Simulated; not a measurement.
# Pulling apart: apex to apex contact, between Pd (111) faces with pyramids, part 4 of 6

When does the contact break, and what does it conduct before?

The experiment to be reproduced. The histogram of clean palladium break junctions peaks at about 1.8 G0 for a one-atom contact (Csonka et al., Phys. Rev. Lett. (2004), arXiv:cond-mat/0404538).

DFT PBE, plane waves, PAW; relaxation of a junction, electrodes held but for their tips (the session's first sound run).

So far, conductance of the junction (G₀): step 3 (transmission, displacement -1 Å) 2.55; step 5 (displacement -0.7 Å) 2.62; step 7 (displacement -0.4 Å) 2.42.

## (8) Relaxing the junction, displacement -0.1 Å

This step: DFT PBE, plane waves, PAW; relaxation of a junction, electrodes held but for their tips.

The electrodes are moved to a displacement of -0.1 Å, starting from the last relaxed geometry, with the added length put in thirds behind each tip atom and into one gap between the tips; the free atoms then relax.

The cell differs from the one that the last finished run ended in (c 22.262 → 22.562 Å).

Input file input.yaml:

```yaml
crystal:
  lattice:
    - [8.3580021536, 0.0, 0.0]
    - [4.1790010768, 7.2382421899, 0.0]
    - [0.0, 0.0, 22.5617747831]
  atoms:
    - { symbol: Pd, position: [0.722222222, 0.722222222, 0.0] }
    - { symbol: Pd, position: [0.722222222, 0.055555556, 0.0] }
    - { symbol: Pd, position: [0.722222222, 0.388888889, 0.0] }
    - { symbol: Pd, position: [0.055555556, 0.722222222, 0.0] }
    - { symbol: Pd, position: [0.055555556, 0.055555556, 0.0] }
    - { symbol: Pd, position: [0.055555556, 0.388888889, 0.0] }
    - { symbol: Pd, position: [0.388888889, 0.722222222, 0.0] }
    - { symbol: Pd, position: [0.388888889, 0.055555556, 0.0] }
    - { symbol: Pd, position: [0.388888889, 0.388888889, 0.0] }
    - { symbol: Pd, position: [0.833333333, 0.833333333, 0.100823631] }
    - { symbol: Pd, position: [0.833333333, 0.166666667, 0.100823631] }
    - { symbol: Pd, position: [0.833333333, 0.5, 0.100823631] }
    - { symbol: Pd, position: [0.166666667, 0.833333333, 0.100823631] }
    - { symbol: Pd, position: [0.166666667, 0.166666667, 0.100823631] }
    - { symbol: Pd, position: [0.166666667, 0.5, 0.100823631] }
    - { symbol: Pd, position: [0.5, 0.833333333, 0.100823631] }
    - { symbol: Pd, position: [0.5, 0.166666667, 0.100823631] }
    - { symbol: Pd, position: [0.5, 0.5, 0.100823631] }
    - { symbol: Pd, position: [0.944444444, 0.944444444, 0.201647262] }
    - { symbol: Pd, position: [0.944444444, 0.277777778, 0.201647262] }
    - { symbol: Pd, position: [0.944444444, 0.611111111, 0.201647262] }
    - { symbol: Pd, position: [0.277777778, 0.944444444, 0.201647262] }
    - { symbol: Pd, position: [0.277777778, 0.277777778, 0.201647262] }
    - { symbol: Pd, position: [0.277777778, 0.611111111, 0.201647262] }
    - { symbol: Pd, position: [0.611111111, 0.944444444, 0.201647262] }
    - { symbol: Pd, position: [0.611111111, 0.277777778, 0.201647262] }
    - { symbol: Pd, position: [0.611111111, 0.611111111, 0.201647262] }
    - { symbol: Pd, position: [0.388701814, 0.388701814, 0.297386086] }
    - { symbol: Pd, position: [0.722596371, 0.388701814, 0.297386086] }
    - { symbol: Pd, position: [0.388701814, 0.722596371, 0.297386086] }
    - { symbol: Pd, position: [0.5, 0.5, 0.392310114] }
    - { symbol: Pd, position: [0.5, 0.5, 0.506866255] }
    - { symbol: Pd, position: [0.611298186, 0.611298186, 0.601790284] }
    - { symbol: Pd, position: [0.277403629, 0.611298186, 0.601790284] }
    - { symbol: Pd, position: [0.611298186, 0.277403629, 0.601790284] }
    - { symbol: Pd, position: [0.388888889, 0.388888889, 0.697529107] }
    - { symbol: Pd, position: [0.388888889, 0.722222222, 0.697529107] }
    - { symbol: Pd, position: [0.388888889, 0.055555556, 0.697529107] }
    - { symbol: Pd, position: [0.722222222, 0.388888889, 0.697529107] }
    - { symbol: Pd, position: [0.722222222, 0.722222222, 0.697529107] }
    - { symbol: Pd, position: [0.722222222, 0.055555556, 0.697529107] }
    - { symbol: Pd, position: [0.055555556, 0.388888889, 0.697529107] }
    - { symbol: Pd, position: [0.055555556, 0.722222222, 0.697529107] }
    - { symbol: Pd, position: [0.055555556, 0.055555556, 0.697529107] }
    - { symbol: Pd, position: [0.5, 0.5, 0.798352738] }
    - { symbol: Pd, position: [0.5, 0.833333333, 0.798352738] }
    - { symbol: Pd, position: [0.5, 0.166666667, 0.798352738] }
    - { symbol: Pd, position: [0.833333333, 0.5, 0.798352738] }
    - { symbol: Pd, position: [0.833333333, 0.833333333, 0.798352738] }
    - { symbol: Pd, position: [0.833333333, 0.166666667, 0.798352738] }
    - { symbol: Pd, position: [0.166666667, 0.5, 0.798352738] }
    - { symbol: Pd, position: [0.166666667, 0.833333333, 0.798352738] }
    - { symbol: Pd, position: [0.166666667, 0.166666667, 0.798352738] }
    - { symbol: Pd, position: [0.611111111, 0.611111111, 0.89917637] }
    - { symbol: Pd, position: [0.611111111, 0.944444444, 0.89917637] }
    - { symbol: Pd, position: [0.611111111, 0.277777778, 0.89917637] }
    - { symbol: Pd, position: [0.944444444, 0.611111111, 0.89917637] }
    - { symbol: Pd, position: [0.944444444, 0.944444444, 0.89917637] }
    - { symbol: Pd, position: [0.944444444, 0.277777778, 0.89917637] }
    - { symbol: Pd, position: [0.277777778, 0.611111111, 0.89917637] }
    - { symbol: Pd, position: [0.277777778, 0.944444444, 0.89917637] }
    - { symbol: Pd, position: [0.277777778, 0.277777778, 0.89917637] }
kpoints:
  mp_grid: { grid: [2, 2, 1] }
scf:
  occupations: { method: fermi_dirac, width: 0.1 }
hamiltonian:
  xc: pbe
relax:
  constraints:
    - { sites: [0, 1, 2, 3, 4, 5, 6, 7, 8, 9, 10, 11, 12, 13, 14, 15, 16, 17, 18, 19, 20, 21, 22, 23, 24, 25, 26, 35, 36, 37, 38, 39, 40, 41, 42, 43, 44, 45, 46, 47, 48, 49, 50, 51, 52, 53, 54, 55, 56, 57, 58, 59, 60, 61] }
  f_tol: 0.06
  max_steps: 35
basis:
  ecutwfc: "350 eV"
```

Command:

```
$ dft run input.yaml --threads 8 --pin off --max-ram 20480MiB --backend cpu --events-out ev --progress --plain --runs-dir out
```

Numbers of over 12 decimals in the logs are rounded to 6 here.

The program printed:

```text
[...]
Crystal: 62 atoms, lattice volume = 1364.925 Å³
Basis set: ecut = 350 eV, 20295 PW (Γ), exchange–correlation on 108×108×288 points (8 copies of the dense FFT grid, shifted against one another)
Bands: 670, of which v1, the nominal top of the filled ones, is band 558 counted from 1 (557 counted from 0)
Symmetry: 12 space group operations
[...]
k-points: 2 of 4
[...]
- { symbol: Pd, position: [0.055556, 0.388889, -3.0645159774495893e-10] }
    - { symbol: Pd, position: [0.388888889, 0.722222222, -3.0645159774495893e-10] }
    - { symbol: Pd, position: [0.388889, 0.055556, -3.0645159774495893e-10] }
[...]
- { symbol: Pd, position: [0.944444, 0.277777778, 0.899176] }
    - { symbol: Pd, position: [0.277778, 0.611111111, 0.899176] }
    - { symbol: Pd, position: [0.277778, 0.944444, 0.899176] }
    - { symbol: Pd, position: [0.277778, 0.277777778, 0.899176] }
[key lines of the parts left out:]
SCF converged after 8 iterations
Free energy (F): -432302.322073 eV
Fermi energy:    11.536754 eV
```

Wall time 47 s (8 threads of Arm Neoverse V2, shared host); peak memory 5.1 GiB.

The steps of the relaxation:

| step | energy less that of the first step (eV) | largest force component (eV/Å) |
| --- | --- | --- |
| 1 | 0.0000 | 0.2454 |
| 2 | -0.0242 | 0.0798 |
| 3 | -0.0251 | 0.0053 |

The run keeps the 12 symmetry operations that it works with, so distortions that break them were not tested.

The atoms that moved most (Å):

| atom | dx | dy | dz | length |
| --- | --- | --- | --- | --- |
| Pd33 | -0.017 | -0.010 | -0.024 | 0.031 |
| Pd34 | 0.017 | -0.010 | -0.024 | 0.031 |
| Pd35 | 0.000 | 0.020 | -0.024 | 0.031 |
| Pd28 | 0.017 | 0.010 | 0.024 | 0.031 |
| Pd30 | 0.000 | -0.020 | 0.024 | 0.031 |
| Pd29 | -0.017 | 0.010 | 0.024 | 0.031 |

The largest force component on a free atom ends at 0.005 eV/Å, under the limit of 0.06. 

## (9) Transmission, displacement -0.1 Å

This step: DFT PBE, plane waves, PAW; transmission of a junction between electrodes.

The transmission is computed for this geometry in the same way.

Input file input.yaml:

```yaml
crystal:
  lattice:
    - [8.3580021536, 0.0, 0.0]
    - [4.1790010768, 7.2382421899, 0.0]
    - [0.0, 0.0, 22.5617747831]
  atoms:
    - { symbol: Pd, position: [0.722222222, 0.722222222, -3.0e-10] }
    - { symbol: Pd, position: [0.722222222, 0.055555556, -3.0e-10] }
    - { symbol: Pd, position: [0.722222222, 0.388888889, -3.0e-10] }
    - { symbol: Pd, position: [0.055555556, 0.722222222, -3.0e-10] }
    - { symbol: Pd, position: [0.0555555557, 0.0555555557, -3.0e-10] }
    - { symbol: Pd, position: [0.0555555557, 0.3888888887, -3.0e-10] }
    - { symbol: Pd, position: [0.388888889, 0.722222222, -3.0e-10] }
    - { symbol: Pd, position: [0.3888888887, 0.0555555557, -3.0e-10] }
    - { symbol: Pd, position: [0.388888889, 0.388888889, -3.0e-10] }
    - { symbol: Pd, position: [0.8333333333, 0.8333333333, 0.1008236312] }
    - { symbol: Pd, position: [0.833333333, 0.166666667, 0.1008236312] }
    - { symbol: Pd, position: [0.833333333, 0.5, 0.1008236312] }
    - { symbol: Pd, position: [0.166666667, 0.833333333, 0.1008236312] }
    - { symbol: Pd, position: [0.1666666667, 0.1666666667, 0.1008236312] }
    - { symbol: Pd, position: [0.166666667, 0.5, 0.1008236312] }
    - { symbol: Pd, position: [0.5, 0.833333333, 0.1008236312] }
    - { symbol: Pd, position: [0.5, 0.166666667, 0.1008236312] }
    - { symbol: Pd, position: [0.5, 0.5, 0.1008236312] }
    - { symbol: Pd, position: [0.9444444443, 0.9444444443, 0.2016472622] }
    - { symbol: Pd, position: [0.944444444, 0.277777778, 0.2016472622] }
    - { symbol: Pd, position: [0.9444444443, 0.6111111113, 0.2016472622] }
    - { symbol: Pd, position: [0.277777778, 0.944444444, 0.2016472622] }
    - { symbol: Pd, position: [0.277777778, 0.277777778, 0.2016472622] }
    - { symbol: Pd, position: [0.277777778, 0.611111111, 0.2016472622] }
    - { symbol: Pd, position: [0.6111111113, 0.9444444443, 0.2016472622] }
    - { symbol: Pd, position: [0.611111111, 0.277777778, 0.2016472622] }
    - { symbol: Pd, position: [0.611111111, 0.611111111, 0.2016472622] }
    - { symbol: Pd, position: [0.3900655305, 0.3900655305, 0.2984549823] }
    - { symbol: Pd, position: [0.7198689391, 0.3900655305, 0.2984549823] }
    - { symbol: Pd, position: [0.3900655305, 0.7198689391, 0.2984549823] }
    - { symbol: Pd, position: [0.5, 0.5, 0.3922961385] }
    - { symbol: Pd, position: [0.5, 0.5, 0.5068802309] }
    - { symbol: Pd, position: [0.6099344695, 0.6099344695, 0.6007213871] }
    - { symbol: Pd, position: [0.2801310609, 0.6099344695, 0.6007213871] }
    - { symbol: Pd, position: [0.6099344695, 0.2801310609, 0.6007213871] }
    - { symbol: Pd, position: [0.388888889, 0.388888889, 0.6975291072] }
    - { symbol: Pd, position: [0.388888889, 0.722222222, 0.6975291072] }
    - { symbol: Pd, position: [0.3888888887, 0.0555555557, 0.6975291072] }
    - { symbol: Pd, position: [0.722222222, 0.388888889, 0.6975291072] }
    - { symbol: Pd, position: [0.722222222, 0.722222222, 0.6975291072] }
    - { symbol: Pd, position: [0.722222222, 0.055555556, 0.6975291072] }
    - { symbol: Pd, position: [0.0555555557, 0.3888888887, 0.6975291072] }
    - { symbol: Pd, position: [0.055555556, 0.722222222, 0.6975291072] }
    - { symbol: Pd, position: [0.0555555557, 0.0555555557, 0.6975291072] }
    - { symbol: Pd, position: [0.5, 0.5, 0.7983527382] }
    - { symbol: Pd, position: [0.5, 0.833333333, 0.7983527382] }
    - { symbol: Pd, position: [0.5, 0.166666667, 0.7983527382] }
    - { symbol: Pd, position: [0.833333333, 0.5, 0.7983527382] }
    - { symbol: Pd, position: [0.8333333333, 0.8333333333, 0.7983527382] }
    - { symbol: Pd, position: [0.833333333, 0.166666667, 0.7983527382] }
    - { symbol: Pd, position: [0.166666667, 0.5, 0.7983527382] }
    - { symbol: Pd, position: [0.166666667, 0.833333333, 0.7983527382] }
    - { symbol: Pd, position: [0.1666666667, 0.1666666667, 0.7983527382] }
    - { symbol: Pd, position: [0.611111111, 0.611111111, 0.8991763697] }
    - { symbol: Pd, position: [0.6111111113, 0.9444444443, 0.8991763697] }
    - { symbol: Pd, position: [0.611111111, 0.277777778, 0.8991763697] }
    - { symbol: Pd, position: [0.9444444443, 0.6111111113, 0.8991763697] }
    - { symbol: Pd, position: [0.9444444443, 0.9444444443, 0.8991763697] }
    - { symbol: Pd, position: [0.944444444, 0.277777778, 0.8991763697] }
    - { symbol: Pd, position: [0.277777778, 0.611111111, 0.8991763697] }
    - { symbol: Pd, position: [0.277777778, 0.944444444, 0.8991763697] }
    - { symbol: Pd, position: [0.277777778, 0.277777778, 0.8991763697] }
kpoints:
  mp_grid: { grid: [4, 4, 1] }
scf:
  occupations: { method: fermi_dirac, width: 0.1 }
hamiltonian:
  xc: pbe
output:
  transmission:
    leads: [[53, 0]]
    e_range: [-0.28, 0.28]
    de: 0.035
    kmesh: [4, 4]
  write_potential: true
  write_density: true
  volumetric_format: npy
```

The program printed:

```text
[...]
Crystal: 62 atoms, lattice volume = 1364.925 Å³
Basis set: ecut = 420 eV, 26535 PW (Γ)
Bands: 670, of which v1, the nominal top of the filled ones, is band 558 counted from 1 (557 counted from 0)
Symmetry: 12 space group operations
[...]
k-points: 4 of 16
[...]
--- Transmission ---
  basis      : 517 plane waves across, 37 finite elements along
  points     : 4, standing for a mesh of 4 x 4
[...]
filled         : 45.2 meV over the level at which it is neutral
    channels       : 1.056250e1 a spin
[...]
junction   : crystal 0 to crystal 0, -0.44 to 19.85 Å
    transmission   : 2.232786e0 a spin
[...]
resistance     : 2.8422e-3 Ω µm² beyond half of each lead's own
[key lines of the parts left out:]
SCF converged after 13 iterations
Free energy (F): -432303.068609 eV
Fermi energy:    11.560283 eV
```

Wall time 19 min (8 threads); peak memory 13 GiB; 2.2 h of CPU time.

The conductance is 2.21 G₀. The conductance is 0.91 times that of the last run that gave one. The lead's Hamiltonian steps by 58.1 meV, which the program calls too much for a lead. The largest term of the program's error estimate is 46 %, from the steps of its leads' Hamiltonians or their offsets.

## (10) Relaxing the junction, displacement 0.3 Å

This step: DFT PBE, plane waves, PAW; relaxation of a junction, electrodes held but for their tips.

The electrodes are moved to a displacement of 0.3 Å, starting from the last relaxed geometry, with the added length put in thirds behind each tip atom and into one gap between the tips; the free atoms then relax.

The cell differs from the one that the last finished run ended in (c 22.562 → 22.962 Å).

Input file input.yaml:

```yaml
crystal:
  lattice:
    - [8.3580021536, 0.0, 0.0]
    - [4.1790010768, 7.2382421899, 0.0]
    - [0.0, 0.0, 22.9617747831]
  atoms:
    - { symbol: Pd, position: [0.722222222, 0.722222222, 0.0] }
    - { symbol: Pd, position: [0.722222222, 0.055555556, 0.0] }
    - { symbol: Pd, position: [0.722222222, 0.388888889, 0.0] }
    - { symbol: Pd, position: [0.055555556, 0.722222222, 0.0] }
    - { symbol: Pd, position: [0.055555556, 0.055555556, 0.0] }
    - { symbol: Pd, position: [0.055555556, 0.388888889, 0.0] }
    - { symbol: Pd, position: [0.388888889, 0.722222222, 0.0] }
    - { symbol: Pd, position: [0.388888889, 0.055555556, 0.0] }
    - { symbol: Pd, position: [0.388888889, 0.388888889, 0.0] }
    - { symbol: Pd, position: [0.833333333, 0.833333333, 0.099067258] }
    - { symbol: Pd, position: [0.833333333, 0.166666667, 0.099067258] }
    - { symbol: Pd, position: [0.833333333, 0.5, 0.099067258] }
    - { symbol: Pd, position: [0.166666667, 0.833333333, 0.099067258] }
    - { symbol: Pd, position: [0.166666667, 0.166666667, 0.099067258] }
    - { symbol: Pd, position: [0.166666667, 0.5, 0.099067258] }
    - { symbol: Pd, position: [0.5, 0.833333333, 0.099067258] }
    - { symbol: Pd, position: [0.5, 0.166666667, 0.099067258] }
    - { symbol: Pd, position: [0.5, 0.5, 0.099067258] }
    - { symbol: Pd, position: [0.944444444, 0.944444444, 0.198134515] }
    - { symbol: Pd, position: [0.944444444, 0.277777778, 0.198134515] }
    - { symbol: Pd, position: [0.944444444, 0.611111111, 0.198134515] }
    - { symbol: Pd, position: [0.277777778, 0.944444444, 0.198134515] }
    - { symbol: Pd, position: [0.277777778, 0.277777778, 0.198134515] }
    - { symbol: Pd, position: [0.277777778, 0.611111111, 0.198134515] }
    - { symbol: Pd, position: [0.611111111, 0.944444444, 0.198134515] }
    - { symbol: Pd, position: [0.611111111, 0.277777778, 0.198134515] }
    - { symbol: Pd, position: [0.611111111, 0.611111111, 0.198134515] }
    - { symbol: Pd, position: [0.39006553, 0.39006553, 0.29325582] }
    - { symbol: Pd, position: [0.719868939, 0.39006553, 0.29325582] }
    - { symbol: Pd, position: [0.39006553, 0.719868939, 0.29325582] }
    - { symbol: Pd, position: [0.5, 0.5, 0.391268991] }
    - { symbol: Pd, position: [0.5, 0.5, 0.509663752] }
    - { symbol: Pd, position: [0.60993447, 0.60993447, 0.607676923] }
    - { symbol: Pd, position: [0.280131061, 0.60993447, 0.607676923] }
    - { symbol: Pd, position: [0.60993447, 0.280131061, 0.607676923] }
    - { symbol: Pd, position: [0.388888889, 0.388888889, 0.702798228] }
    - { symbol: Pd, position: [0.388888889, 0.722222222, 0.702798228] }
    - { symbol: Pd, position: [0.388888889, 0.055555556, 0.702798228] }
    - { symbol: Pd, position: [0.722222222, 0.388888889, 0.702798228] }
    - { symbol: Pd, position: [0.722222222, 0.722222222, 0.702798228] }
    - { symbol: Pd, position: [0.722222222, 0.055555556, 0.702798228] }
    - { symbol: Pd, position: [0.055555556, 0.388888889, 0.702798228] }
    - { symbol: Pd, position: [0.055555556, 0.722222222, 0.702798228] }
    - { symbol: Pd, position: [0.055555556, 0.055555556, 0.702798228] }
    - { symbol: Pd, position: [0.5, 0.5, 0.801865485] }
    - { symbol: Pd, position: [0.5, 0.833333333, 0.801865485] }
    - { symbol: Pd, position: [0.5, 0.166666667, 0.801865485] }
    - { symbol: Pd, position: [0.833333333, 0.5, 0.801865485] }
    - { symbol: Pd, position: [0.833333333, 0.833333333, 0.801865485] }
    - { symbol: Pd, position: [0.833333333, 0.166666667, 0.801865485] }
    - { symbol: Pd, position: [0.166666667, 0.5, 0.801865485] }
    - { symbol: Pd, position: [0.166666667, 0.833333333, 0.801865485] }
    - { symbol: Pd, position: [0.166666667, 0.166666667, 0.801865485] }
    - { symbol: Pd, position: [0.611111111, 0.611111111, 0.900932743] }
    - { symbol: Pd, position: [0.611111111, 0.944444444, 0.900932743] }
    - { symbol: Pd, position: [0.611111111, 0.277777778, 0.900932743] }
    - { symbol: Pd, position: [0.944444444, 0.611111111, 0.900932743] }
    - { symbol: Pd, position: [0.944444444, 0.944444444, 0.900932743] }
    - { symbol: Pd, position: [0.944444444, 0.277777778, 0.900932743] }
    - { symbol: Pd, position: [0.277777778, 0.611111111, 0.900932743] }
    - { symbol: Pd, position: [0.277777778, 0.944444444, 0.900932743] }
    - { symbol: Pd, position: [0.277777778, 0.277777778, 0.900932743] }
kpoints:
  mp_grid: { grid: [2, 2, 1] }
scf:
  occupations: { method: fermi_dirac, width: 0.1 }
hamiltonian:
  xc: pbe
relax:
  constraints:
    - { sites: [0, 1, 2, 3, 4, 5, 6, 7, 8, 9, 10, 11, 12, 13, 14, 15, 16, 17, 18, 19, 20, 21, 22, 23, 24, 25, 26, 35, 36, 37, 38, 39, 40, 41, 42, 43, 44, 45, 46, 47, 48, 49, 50, 51, 52, 53, 54, 55, 56, 57, 58, 59, 60, 61] }
  f_tol: 0.06
  max_steps: 35
basis:
  ecutwfc: "350 eV"
```

The program printed:

```text
[...]
Crystal: 62 atoms, lattice volume = 1389.124 Å³
Basis set: ecut = 350 eV, 20681 PW (Γ), exchange–correlation on 108×108×288 points (8 copies of the dense FFT grid, shifted against one another)
Bands: 670, of which v1, the nominal top of the filled ones, is band 558 counted from 1 (557 counted from 0)
Symmetry: 12 space group operations
[...]
k-points: 2 of 4
[...]
- { symbol: Pd, position: [0.055556, 0.055556, 0.0] }
    - { symbol: Pd, position: [0.055556, 0.388889, 0.0] }
    - { symbol: Pd, position: [0.388888889, 0.722222222, 0.0] }
    - { symbol: Pd, position: [0.388889, 0.055556, 0.0] }
[...]
- { symbol: Pd, position: [0.944444, 0.277777778, 0.900932743] }
    - { symbol: Pd, position: [0.277778, 0.611111111, 0.900932743] }
    - { symbol: Pd, position: [0.277778, 0.944444, 0.900932743] }
    - { symbol: Pd, position: [0.277778, 0.277777778, 0.900932743] }
[key lines of the parts left out:]
SCF converged after 9 iterations
Free energy (F): -432301.977782 eV
Fermi energy:    11.251247 eV
```

Elapsed: 49 s, on 8 threads; peak memory 5.1 GiB.

The largest force component on a free atom ends at 0.020 eV/Å, under the limit of 0.06. 

(Part 4 of 6 ends here.)

[Logs are printed without paths, hosts, clocks, repeated set-up lines and the standing remarks that a program may print on its own settings, such as how far it seeks lower states.]

[Hosts, paths, dates, database ids (printed as entryN), source tags and the programs' standing remarks are cut or masked in the printed files.]
